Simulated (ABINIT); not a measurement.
# CdSe (F-43m): G0W0 with ABINIT, start to end, part 2 of 3

Aim: the G0W0 gap of CdSe (F-43m) on PBE, step by step.

ABINIT 10.8.3; PBE and many-body steps on it, plane waves. Known limits of the many-body steps: not at the basis limit; mesh may overstate the screening; no spin-orbit coupling; coarse k mesh.

So far. Step 2 (Ground state): The gap is direct, at Γ.

## Step 3: Bands along the symmetry lines

Level of this step: DFT, PBE, plane waves, norm-conserving pseudopotentials (ABINIT).

Levels along a band path, at the cheap level, show where the edges lie and whether the meshes to come will hold them.

File run.abi:

```
acell 3*1.0 Angstrom
rprim 
  0.000000000000 3.025000000000 3.025000000000
  3.025000000000 0.000000000000 3.025000000000
  3.025000000000 3.025000000000 0.000000000000
ntypat 2
znucl 48 34
natom 2
typat 1 2
xred 
  0.000000000000 0.000000000000 0.000000000000
  0.750000000000 0.750000000000 0.750000000000
pp_dirpath "pseudos"
pseudos "Cd.upf, Se.upf"
ecut 48
iscf -2
irdden 1
kptopt 0
nkpt 50
kpt 
  0.00000000 0.00000000 0.00000000
  -0.06250000 -0.06250000 0.00000000
  -0.12500000 -0.12500000 0.00000000
  -0.18750000 -0.18750000 0.00000000
  -0.25000000 -0.25000000 0.00000000
  -0.31250000 -0.31250000 0.00000000
  -0.37500000 -0.37500000 0.00000000
  -0.43750000 -0.43750000 0.00000000
  -0.50000000 -0.50000000 0.00000000
  -0.48437500 -0.48437500 0.03125000
  -0.46875000 -0.46875000 0.06250000
  -0.45312500 -0.45312500 0.09375000
  -0.43750000 -0.43750000 0.12500000
  -0.42187500 -0.42187500 0.15625000
  -0.40625000 -0.40625000 0.18750000
  -0.39062500 -0.39062500 0.21875000
  -0.37500000 -0.37500000 0.25000000
  -0.37500000 0.00000000 0.37500000
  -0.32812500 0.00000000 0.32812500
  -0.28125000 0.00000000 0.28125000
  -0.23437500 0.00000000 0.23437500
  -0.18750000 0.00000000 0.18750000
  -0.14062500 0.00000000 0.14062500
  -0.09375000 0.00000000 0.09375000
  -0.04687500 0.00000000 0.04687500
  0.00000000 0.00000000 0.00000000
  0.00000000 0.00000000 0.06250000
  0.00000000 0.00000000 0.12500000
  0.00000000 0.00000000 0.18750000
  0.00000000 0.00000000 0.25000000
  0.00000000 0.00000000 0.31250000
  0.00000000 0.00000000 0.37500000
  0.00000000 0.00000000 0.43750000
  -0.00000000 -0.00000000 0.50000000
  -0.06250000 -0.03125000 0.46875000
  -0.12500000 -0.06250000 0.43750000
  -0.18750000 -0.09375000 0.40625000
  -0.25000000 -0.12500000 0.37500000
  -0.31250000 -0.15625000 0.34375000
  -0.37500000 -0.18750000 0.31250000
  -0.43750000 -0.21875000 0.28125000
  -0.50000000 -0.25000000 0.25000000
  -0.50000000 -0.28125000 0.21875000
  -0.50000000 -0.31250000 0.18750000
  -0.50000000 -0.34375000 0.15625000
  -0.50000000 -0.37500000 0.12500000
  -0.50000000 -0.40625000 0.09375000
  -0.50000000 -0.43750000 0.06250000
  -0.50000000 -0.46875000 0.03125000
  -0.50000000 -0.50000000 0.00000000
istwfk *1
nband 29
nbdbuf 2
tolwfr 1e-08
nstep 40
prtwf 0
prtvol 0
indata_prefix "in"
outdata_prefix "out"
tmpdata_prefix "tmp"
```

Started as:

```
$ OMP_NUM_THREADS=1 mpirun -n 4 abinit run.abi > log
```

Numbers of over 12 decimals in the logs are rounded to 6 here.

What it wrote:

```text
.Version 10.8.3 of ABINIT. v10.8.2 released Aug 2026.

 Symmetries : space group F-4 3 m (#216); Bravais cF (face-center cubic)
[... echo of the input left out ...]
== DATASET  1 ==================================================================
-   mpi_nproc: 4, omp_nthreads: 1 (-1 if OMP is not activated)

--- !DatasetInfo
iteration_state: {dtset: 1, }
dimensions: {natom: 2, nkpt: 50, mband: 29, nsppol: 1, nspinor: 1, nspden: 1, mpw: 5961, }
cutoff_energies: {ecut:  48.0, pawecutdg:  -1.0, }
electrons: {nelect:   4.40000000E+01, charge:   0.00000000E+00, occopt:   1.00000000E+00, tsmear:   1.00000000E-02, }

 Real(R)+Recip(G) space primitive vectors, cartesian coordinates (Bohr,Bohr^-1):
 R(1)=  0.0000000  5.7164215  5.7164215  G(1)= -0.0874673  0.0874673  0.0874673
 R(2)=  5.7164215  0.0000000  5.7164215  G(2)=  0.0874673 -0.0874673  0.0874673
 R(3)=  5.7164215  5.7164215  0.0000000  G(3)=  0.0874673  0.0874673 -0.0874673
 Unit cell volume ucvol=  3.7359644E+02 bohr^3
 Angles (23,13,12)=  6.00000000E+01  6.00000000E+01  6.00000000E+01 degrees

 getcut: wavevector=  0.0000  0.0000  0.0000  ngfft=  54  54  54
         ecut(hartree)=     48.000   => boxcut(ratio)=   2.14248

--- Pseudopotential description ------------------------------------------------
- Cd Generated using ONCVPSP code by D. R. Hamann
- 48.00000  20.00000  171031                  znucl, zion, pspdat
12 -101130 2 -1 1368                          pspcod,pspxc,lmax,lloc,mmax
     nproj     2     2     2
  pspatm : epsatm=   19.67729986
         --- l  ekb(1:nproj) -->
             0   19.509009    1.513170
             1   10.238708    1.182974
             2    0.797507    0.093141
 pspatm: atomic psp has been read  and splines computed

- Se Generated using ONCVPSP code by D. R. Hamann
- 34.00000  24.00000  171031                  znucl, zion, pspdat
12 -101130 2 -1 1214                          pspcod,pspxc,lmax,lloc,mmax
     nproj     2     2     2
  pspatm : epsatm=   25.39064422
         --- l  ekb(1:nproj) -->
[...]
pspatm: atomic psp has been read  and splines computed

--------------------------------------------------------------------------------

================================================================================
 prteigrs : about to open file out_EIG
 Non-SCF case, kpt    1 (  0.00000  0.00000  0.00000), residuals and eigenvalues=
  9.65E-09  2.82E-09  9.07E-09  9.11E-09  9.47E-09  4.56E-09  5.15E-09  7.93E-09
  4.30E-09  6.68E-09  4.94E-09  5.62E-09  5.05E-09  4.44E-09  1.41E-09  7.51E-09
  3.58E-09  4.95E-09  8.39E-09  4.75E-09  1.25E-09  3.04E-09  4.23E-09  3.91E-09
  1.72E-09  2.87E-09  4.30E-09  1.19E-06  1.01E-05
 -7.4242E+00 -5.1997E+00 -5.1997E+00 -5.1997E+00 -3.5526E+00 -2.1212E+00
 -2.1212E+00 -2.1212E+00 -1.5309E+00 -1.5309E+00 -1.5309E+00 -1.5308E+00
 -1.5308E+00 -2.8021E-01 -1.0771E-01 -1.0771E-01 -1.0771E-01 -9.3340E-02
[...]
3.50E-09  8.87E-09  2.54E-09  8.31E-08  5.13E-06
[...]
Non-SCF case, kpt    3 ( -0.12500 -0.12500  0.00000), residuals and eigenvalues=
[...]
Non-SCF case, kpt   49 ( -0.50000 -0.46875  0.03125), residuals and eigenvalues=
[...]
Non-SCF case, kpt   50 ( -0.50000 -0.50000  0.00000), residuals and eigenvalues=
[...]
-1.5308E+00 -2.6145E-01 -1.0053E-01 -9.7635E-02 -9.7635E-02 -9.1081E-02
 -7.9576E-02  3.3463E-02  1.1596E-01  1.1596E-01  3.0050E-01  3.2494E-01
[...]
--- !ResultsGS
iteration_state: {dtset: 1, }
comment   : Summary of ground state results
lattice_vectors:
- [  0.0000000,   5.7164215,   5.7164215, ]
- [  5.7164215,   0.0000000,   5.7164215, ]
- [  5.7164215,   5.7164215,   0.0000000, ]
lattice_lengths: [   8.08424,    8.08424,    8.08424, ]
lattice_angles: [ 60.000,  60.000,  60.000, ] # degrees, (23, 13, 12)
lattice_volume:   3.7359644E+02
convergence: {deltae:  0.000E+00, res2:  0.000E+00, residm:  9.992E-09, diffor:  0.000E+00, }
etotal    :  -5.13470223E+02
entropy   :   0.00000000E+00
fermie    :   1.85907650E-01
cartesian_stress_tensor: null
pressure_GPa: null
xred      :
- [  0.0000E+00,   0.0000E+00,   0.0000E+00, Cd]
- [  7.5000E-01,   7.5000E-01,   7.5000E-01, Se]
cartesian_forces: null
force_length_stats: {min: null, max: null, mean: null, }

 Integrated electronic density in atomic spheres:
 ------------------------------------------------
 Atom  Sphere_radius  Integrated_density
[...]
================================================================================

 ----iterations are completed or convergence reached----

 Mean square residual over all n,k,spin=   49.832E-10; max=  99.915E-10
 reduced coordinates (array xred) for    2 atoms
       0.000000000000      0.000000000000      0.000000000000
       0.750000000000      0.750000000000      0.750000000000

 cartesian coordinates (angstrom) at end:
    1      0.000000     0.000000     0.000000
    2      4.537500     4.537500     4.537500
 length scales=  1.889726125908  1.889726125908  1.889726125908 bohr
              =  1.000000000000  1.000000000000  1.000000000000 angstroms
 prteigrs : about to open file out_EIG
 Eigenvalues (hartree) for nkpt=  50  k points:
 kpt#   1, nband= 29, wtk=  1.00000, kpt=  0.0000  0.0000  0.0000 (reduced coord)
[...]
kpt#   2, nband= 29, wtk=  1.00000, kpt= -0.0625 -0.0625  0.0000 (reduced coord)
[...]
kpt#   3, nband= 29, wtk=  1.00000, kpt= -0.1250 -0.1250  0.0000 (reduced coord)
[...]
kpt#  49, nband= 29, wtk=  1.00000, kpt= -0.5000 -0.4687  0.0313 (reduced coord)
[...]
0.52092    0.55801    0.56575    0.64280    0.67685
 kpt#  50, nband= 29, wtk=  1.00000, kpt= -0.5000 -0.5000  0.0000 (reduced coord)
[...]
-1.53092   -1.53090   -1.53090   -1.53077   -1.53077   -0.26145   -0.10053   -0.09763
  -0.09763   -0.09108   -0.07958    0.03346    0.11596    0.11596    0.30050    0.32494
   0.52287    0.56518    0.56518    0.63979    0.68215

== END DATASET(S) ==============================================================
================================================================================

 -outvars: echo values of variables after computation  --------
            nband          29
             nkpt          50
          spgroup         216
 [... the other variables as echoed above ...]

 Calculation completed.
```

Elapsed: 37 s, on 4 MPI ranks of Arm Neoverse V2, shared host; peak memory 0.42 GiB; 2.5 min of CPU time.

Numbers from this step:

```
gap                        : 0.6395 eV
k of the valence top       : 0, 0, 0
k of the conduction bottom : 0, 0, 0
least direct gap           : 0.6395 eV
```

The gap is 0.639 eV, as in the run before at this level.

Electronic bands along the path, in eV, zero at the top of the highest filled band:

```csv
point,band 19,band 20,band 21,band 22,band 23,band 24,band 25,band 26
Γ,-7.60,0.00,0.00,0.00,0.64,5.95,5.95,5.95
halfway,-7.57,-2.59,-1.06,-1.06,3.34,4.22,7.69,7.69
X,-7.22,-4.15,-1.90,-1.90,3.12,3.78,9.17,10.32
halfway,-7.19,-4.13,-2.19,-1.81,3.39,4.16,8.82,9.66
U,-7.13,-4.09,-2.59,-1.56,3.72,5.20,8.30,8.65
jump to K,-7.13,-4.09,-2.59,-1.56,3.72,5.20,8.30,8.65
halfway,-7.56,-2.98,-1.44,-0.44,3.22,5.71,6.35,6.69
Γ,-7.60,0.00,0.00,0.00,0.64,5.95,5.95,5.95
halfway,-7.60,-2.70,-0.41,-0.41,2.33,5.99,6.48,6.48
L,-7.29,-4.48,-0.77,-0.77,2.42,6.46,6.46,7.45
halfway,-7.20,-4.22,-2.03,-1.26,3.91,5.45,6.88,8.06
W,-7.09,-4.06,-2.29,-2.27,5.11,5.22,6.51,7.61
halfway,-7.15,-4.11,-2.10,-2.10,3.86,4.35,8.45,8.47
X,-7.22,-4.15,-1.90,-1.90,3.12,3.78,9.17,10.32
```

## Step 4: Empty states on the mesh, 4×4×4 mesh, 106 bands

The sums over transitions need many empty states on a uniform mesh; this step solves for them.

File run.abi:

```
acell 3*1.0 Angstrom
rprim 
  0.000000000000 3.025000000000 3.025000000000
  3.025000000000 0.000000000000 3.025000000000
  3.025000000000 3.025000000000 0.000000000000
ntypat 2
znucl 48 34
natom 2
typat 1 2
xred 
  0.000000000000 0.000000000000 0.000000000000
  0.750000000000 0.750000000000 0.750000000000
pp_dirpath "pseudos"
pseudos "Cd.upf, Se.upf"
ecut 48
ngkpt 4 4 4
nshiftk 1
shiftk 0 0 0
kptopt 1
chksymbreak 0
iscf -2
irdden 1
istwfk *1
nband 106
nbdbuf 8
tolwfr 1e-09
nstep 60
prtvol 0
indata_prefix "in"
outdata_prefix "out"
tmpdata_prefix "tmp"
```

What it wrote:

```text
.Version 10.8.3 of ABINIT. v10.8.2 released Aug 2026.

 Symmetries : space group F-4 3 m (#216); Bravais cF (face-center cubic)
[... echo of the input left out ...]
== DATASET  1 ==================================================================
-   mpi_nproc: 4, omp_nthreads: 1 (-1 if OMP is not activated)

--- !DatasetInfo
iteration_state: {dtset: 1, }
dimensions: {natom: 2, nkpt: 8, mband: 106, nsppol: 1, nspinor: 1, nspden: 1, mpw: 5961, }
cutoff_energies: {ecut:  48.0, pawecutdg:  -1.0, }
electrons: {nelect:   4.40000000E+01, charge:   0.00000000E+00, occopt:   1.00000000E+00, tsmear:   1.00000000E-02, }

 Real(R)+Recip(G) space primitive vectors, cartesian coordinates (Bohr,Bohr^-1):
 R(1)=  0.0000000  5.7164215  5.7164215  G(1)= -0.0874673  0.0874673  0.0874673
 R(2)=  5.7164215  0.0000000  5.7164215  G(2)=  0.0874673 -0.0874673  0.0874673
 R(3)=  5.7164215  5.7164215  0.0000000  G(3)=  0.0874673  0.0874673 -0.0874673
 Unit cell volume ucvol=  3.7359644E+02 bohr^3
 Angles (23,13,12)=  6.00000000E+01  6.00000000E+01  6.00000000E+01 degrees

 getcut: wavevector=  0.0000  0.0000  0.0000  ngfft=  54  54  54
         ecut(hartree)=     48.000   => boxcut(ratio)=   2.14248

--- Pseudopotential description ------------------------------------------------
- Cd Generated using ONCVPSP code by D. R. Hamann
- 48.00000  20.00000  171031                  znucl, zion, pspdat
12 -101130 2 -1 1368                          pspcod,pspxc,lmax,lloc,mmax
     nproj     2     2     2
  pspatm : epsatm=   19.67729986
         --- l  ekb(1:nproj) -->
             0   19.509009    1.513170
             1   10.238708    1.182974
             2    0.797507    0.093141
 pspatm: atomic psp has been read  and splines computed

- Se Generated using ONCVPSP code by D. R. Hamann
- 34.00000  24.00000  171031                  znucl, zion, pspdat
12 -101130 2 -1 1214                          pspcod,pspxc,lmax,lloc,mmax
     nproj     2     2     2
  pspatm : epsatm=   25.39064422
         --- l  ekb(1:nproj) -->
[...]
pspatm: atomic psp has been read  and splines computed

--------------------------------------------------------------------------------

================================================================================
 prteigrs : about to open file out_EIG
 Non-SCF case, kpt    1 (  0.00000  0.00000  0.00000), residuals and eigenvalues=
  2.21E-10  1.20E-10  1.16E-10  2.12E-10  6.17E-10  3.41E-10  6.98E-10  2.43E-10
  2.26E-10  2.63E-10  1.69E-10  3.07E-10  2.78E-10  6.04E-10  3.29E-10  4.24E-10
  4.50E-10  3.92E-10  7.00E-10  6.72E-10  1.48E-10  4.46E-10  5.31E-10  7.34E-11
[...]
3.81E-04  3.95E-04
 -7.4242E+00 -5.1997E+00 -5.1997E+00 -5.1997E+00 -3.5526E+00 -2.1212E+00
 -2.1212E+00 -2.1212E+00 -1.5309E+00 -1.5309E+00 -1.5309E+00 -1.5308E+00
 -1.5308E+00 -2.8021E-01 -1.0771E-01 -1.0771E-01 -1.0771E-01 -9.3340E-02
[...]
2.5654E+00  2.5654E+00  2.5654E+00  2.6530E+00  2.6530E+00  2.6553E+00
  2.6553E+00  2.6553E+00  2.6926E+00  2.6926E+00  2.6926E+00  2.7515E+00
  2.7515E+00  2.8782E+00  2.8800E+00  2.8838E+00
 prteigrs : prtvol=0 or 1, do not print more k-points.

--- !ResultsGS
iteration_state: {dtset: 1, }
comment   : Summary of ground state results
lattice_vectors:
- [  0.0000000,   5.7164215,   5.7164215, ]
- [  5.7164215,   0.0000000,   5.7164215, ]
- [  5.7164215,   5.7164215,   0.0000000, ]
lattice_lengths: [   8.08424,    8.08424,    8.08424, ]
lattice_angles: [ 60.000,  60.000,  60.000, ] # degrees, (23, 13, 12)
lattice_volume:   3.7359644E+02
convergence: {deltae:  0.000E+00, res2:  0.000E+00, residm:  1.000E-09, diffor:  0.000E+00, }
etotal    :  -5.13470223E+02
entropy   :   0.00000000E+00
fermie    :   1.85907650E-01
cartesian_stress_tensor: null
pressure_GPa: null
xred      :
- [  0.0000E+00,   0.0000E+00,   0.0000E+00, Cd]
- [  7.5000E-01,   7.5000E-01,   7.5000E-01, Se]
cartesian_forces: null
force_length_stats: {min: null, max: null, mean: null, }

 Integrated electronic density in atomic spheres:
 ------------------------------------------------
 Atom  Sphere_radius  Integrated_density
[...]
================================================================================

 ----iterations are completed or convergence reached----

 Mean square residual over all n,k,spin=   47.164E-11; max=  99.998E-11
 reduced coordinates (array xred) for    2 atoms
       0.000000000000      0.000000000000      0.000000000000
       0.750000000000      0.750000000000      0.750000000000

 cartesian coordinates (angstrom) at end:
    1      0.000000     0.000000     0.000000
    2      4.537500     4.537500     4.537500
 length scales=  1.889726125908  1.889726125908  1.889726125908 bohr
              =  1.000000000000  1.000000000000  1.000000000000 angstroms
 prteigrs : about to open file out_EIG
 Eigenvalues (hartree) for nkpt=   8  k points:
 kpt#   1, nband=106, wtk=  0.01563, kpt=  0.0000  0.0000  0.0000 (reduced coord)
[...]
2.51498    2.52026    2.56541    2.56541    2.56541    2.65298    2.65298    2.65526
   2.65526    2.65526    2.69262    2.69262    2.69262    2.75147    2.75147    2.87819
   2.88000    2.88380
 prteigrs : prtvol=0 or 1, do not print more k-points.

== END DATASET(S) ==============================================================
================================================================================

 -outvars: echo values of variables after computation  --------
            nband         106
             nkpt           8
          spgroup         216
 [... the other variables as echoed above ...]

 Calculation completed.
```

Run time: 35 s. Hardware: 4 MPI ranks; peak memory 0.39 GiB.

Numbers from this step:

```
gap                                                           : 0.6395 eV
k of the valence top                                          : 0, 0, 0
k of the conduction bottom                                    : 0, 0, 0
least direct gap                                              : 0.6395 eV
k points computed                                             : 8
lowest point of the top converged band, above the valence top : 64.5533 eV
```

On this mesh the gap is 0.639 eV.

## Step 5: Screening, 4×4×4 mesh, 98 bands, screening to 119.7 eV

The RPA dielectric matrix is built and inverted for each q.

This step: RPA screening on PBE, plane waves, norm-conserving pseudopotentials.

run.abi, as its differences from that of step 4:

```diff
@@ -20,10 +20,11 @@
 chksymbreak 0
-iscf -2
-irdden 1
 istwfk *1
-nband 106
-nbdbuf 8
-tolwfr 1e-09
-nstep 60
-prtvol 0
+occopt 1
+irdwfk 1
+optdriver 3
+nband 98
+ecuteps 4.4
+inclvkb 2
+awtr 1
+symchi 1
 indata_prefix "in"
```

What it wrote:

```text
.Version 10.8.3 of ABINIT. v10.8.2 released Aug 2026.

 Symmetries : space group F-4 3 m (#216); Bravais cF (face-center cubic)
[... echo of the input left out ...]
== DATASET  1 ==================================================================
-   mpi_nproc: 4, omp_nthreads: 1 (-1 if OMP is not activated)

--- !DatasetInfo
iteration_state: {dtset: 1, }
dimensions: {natom: 2, nkpt: 8, mband: 98, nsppol: 1, nspinor: 1, nspden: 1, mpw: 5961, }
cutoff_energies: {ecut:  48.0, pawecutdg:  -1.0, }
electrons: {nelect:   4.40000000E+01, charge:   0.00000000E+00, occopt:   1.00000000E+00, tsmear:   1.00000000E-02, }

 SCREENING: Calculation of the susceptibility and dielectric matrices

 Based on a program developped by R.W. Godby, V. Olevano, G. Onida, and L. Reining.
 Incorporated in ABINIT by V. Olevano, G.-M. Rignanese, and M. Torrent.
.Using double precision arithmetic ; gwpc =  8

[... cell and pseudopotentials left out ...]
--------------------------------------------------------------------------------

 ==== K-mesh for the wavefunctions ====
 Number of points in the irreducible wedge :     8
[... list of points left out ...]
 Together with 24 symmetry operations and time-reversal symmetry
 yields    64 points in the full Brillouin Zone.

 ==== Q-mesh for the screening function ====
 Number of points in the irreducible wedge :     8
[... list of points left out ...]
 Together with 24 symmetry operations and time-reversal symmetry
 yields    64 points in the full Brillouin Zone.

 setmesh: FFT mesh size selected  =    36x   36x   36
          total number of points  =        46656

 vcoul_init : cutoff-mode = AUXILIARY_FUNCTION
 q-points for optical limit:   1
     1)      0.000010    0.000020    0.000030

- screening: taking advantage of time-reversal symmetry
- Maximum band index for partially occupied states nbvw = 22
- Remaining bands to be divided among processors   nbcw = 76
- Number of bands treated by each node ~19

 Number of electrons calculated from density =   44.0000; Expected =   44.0000
 average of density, n =  0.117774
 r_s =    1.2656
 omega_plasma =   33.1040 [eV]

 calculating chi0 at frequencies [eV] :
  1    0.000000E+00    0.000000E+00
  2    0.000000E+00    3.310401E+01

--------------------------------------------------------------------------------
  q-point number  1        q = ( 0.000000, 0.000000, 0.000000) [r.l.u.]
--------------------------------------------------------------------------------
[... chi0 elements left out ...]
 For q-point:  0.000010 0.000020 0.000030
  dielectric constant =  36.8901
  dielectric constant without local fields =  38.3166

  Average fulfillment of the sum rule on Im[epsilon] for q-point    1 :     40.05  [%]
[... wings left out ...]
  q-point number  2        q = ( 0.250000, 0.000000, 0.000000) [r.l.u.]
--------------------------------------------------------------------------------
[... chi0 elements left out ...]
  Average fulfillment of the sum rule on Im[epsilon] for q-point    2 :     49.28  [%]

 [... 6 further q-points ...]
```

Wall time 53 s (4 MPI ranks); peak memory 1.4 GiB; 3.5 min of CPU time.

Numbers from this step:

* ε∞ with local fields, on this mesh, along the program's q direction: 36.89
* the same without local fields: 38.32
* plasma frequency: 33.10 eV
* plane waves in the screening matrix: 169

Local fields lower ε∞ by 4 %.

(Continued in part 3 of 3.)

[Paths, hosts, dates, memory and timing lines, banners, echoed tables and standing remarks are left out of the program output.]

[Logs are printed without paths, hosts, clocks, repeated set-up lines and the standing remarks that a program may print on its own settings, such as how far it seeks lower states.]

[Runs of the session that timed out or met a known fault of the program may be left out.]

[Hosts, paths, dates, database ids (printed as entryN), source tags and the programs' standing remarks are cut or masked in the printed files.]

[G0W0 gaps are taken among the corrected bands and points alone; a level outside them can change the order at an edge.]

[Where the unnamed code stands beside ABINIT at settings called matched, ABINIT's density can come from a denser mesh and the files from another edition; pairs whose starting gaps differed by over 0.03 eV were left out, so agreement reads better than it is.]
